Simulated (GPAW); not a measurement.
The O K edge of atom 5 in Ca3GeO (Pm-3m), with 6 Ca at 2.36 Å (octahedral, site symmetry m-3m), was computed in 2 ways: excited-electron core hole (neutral cell) and no core hole. Program and functional: GPAW, LDA, Gaussian full width 0.9 eV up to 4 eV, rising linearly to 3.5 eV at 25 eV; cells of 5 and 10 atoms (the run without a hole in the smaller).

Each run is counted from its own lowest empty level or Fermi level and scaled to a mean of 1 over its first 20 eV.

| E (eV) | run 1 | run 2 |
| --- | --- | --- |
| -2.0 | 0.00 | 0.00 |
| -1.5 | 0.00 | 0.00 |
| -1.0 | 0.00 | 0.00 |
| -0.5 | 0.00 | 0.09 |
| 0.0 | 0.01 | 0.67 |
| 0.5 | 0.12 | 1.70 |
| 1.0 | 0.69 | 1.91 |
| 1.5 | 1.45 | 1.53 |
| 2.0 | 1.49 | 1.23 |
| 2.5 | 1.14 | 0.84 |
| 3.0 | 1.10 | 1.07 |
| 3.5 | 0.99 | 2.20 |
| 4.0 | 0.82 | 2.90 |
| 4.5 | 1.42 | 2.38 |
| 5.0 | 2.50 | 1.81 |
| 5.5 | 3.00 | 0.96 |
| 6.0 | 2.53 | 0.65 |
| 6.5 | 1.78 | 1.01 |
| 7.0 | 1.29 | 1.18 |
| 7.5 | 1.43 | 0.84 |
| 8.0 | 1.63 | 0.45 |
| 8.5 | 1.29 | 0.28 |
| 9.0 | 0.74 | 0.29 |
| 9.5 | 0.44 | 0.37 |
| 10.0 | 0.39 | 0.46 |
| 10.5 | 0.42 | 0.52 |
| 11.0 | 0.45 | 0.59 |
| 11.5 | 0.48 | 0.65 |
| 12.0 | 0.54 | 0.71 |
| 12.5 | 0.61 | 0.79 |
| 13.0 | 0.69 | 0.89 |
| 13.5 | 0.77 | 0.98 |
| 14.0 | 0.85 | 1.01 |
| 14.5 | 0.92 | 0.99 |
| 15.0 | 0.94 | 0.92 |
| 15.5 | 0.91 | 0.85 |
| 16.0 | 0.84 | 0.78 |
| 16.5 | 0.75 | 0.74 |
| 17.0 | 0.69 | 0.72 |
| 17.5 | 0.66 | 0.71 |
| 18.0 | 0.66 | 0.72 |
| 18.5 | 0.67 | 0.75 |
| 19.0 | 0.69 | 0.81 |
| 19.5 | 0.70 | 0.89 |
| 20.0 | 0.72 | 0.98 |
| 20.5 | 0.76 | 1.05 |
| 21.0 | 0.82 | 1.08 |
| 21.5 | 0.87 | 1.08 |
| 22.0 | 0.90 | 1.07 |
| 22.5 | 0.91 | 1.05 |
| 23.0 | 0.91 | 1.04 |
| 23.5 | 0.92 | 1.01 |
| 24.0 | 0.92 | 0.98 |
| 24.5 | 0.93 | 0.94 |
| 25.0 | 0.93 | 0.90 |
| 25.5 | 0.92 | 0.87 |
| 26.0 | 0.90 | 0.86 |
| 26.5 | 0.88 | 0.85 |

Q: Which run is which?

Run 1: no core hole (area from −2 to 6 eV 8.0, main maxima 1.8 eV (1.56), 5.5 eV (3.00), 8.0 eV (1.63) and 14.9 eV (0.94)). Run 2: excited-electron core hole (neutral cell) (area from −2 to 6 eV 9.8, main maxima 0.8 eV (1.95), 4.0 eV (2.90), 6.9 eV (1.19) and 21.3 eV (1.09)). With each curve scaled to its own mean, the area from −2 to 6 eV with the hole is 9.8 against 8.0, and the centre of weight from −1 to 20 eV moves by -0.4 eV: the hole pulls the absorber's empty states down.

Run times and hardware (GPAW, LDA, Ca3GeO, cutoff 500 eV), all on 4 MPI ranks of Arm Neoverse V2, shared host:

| run | atoms | k-mesh | spectrum's k-mesh | empty bands | core hole | wall time |
| --- | --- | --- | --- | --- | --- | --- |
| SCF | 5 | 5×5×5 | – | – | – | 6.1 s |
| core-level spectrum | 5 | 7×7×7 | 7×7×7 | 66 | – | 23 s |
| core-level spectrum | 10 | 5×5×5 | 7×7×7 | 128 | XCH | 3.1 min |

[Hosts, paths, dates, database ids (printed as entryN), source tags and the programs' standing remarks are cut or masked in the printed files.]

[Lists of maxima count a maximum above −3 eV only where it reaches 4 % of the highest in the window and stands out from its surroundings by 2 % of it (1.5 % where it reaches 55 %); shoulders and weaker maxima are passed over, and of the rest the first, up to two pre-edge ones and the few strongest are named.]
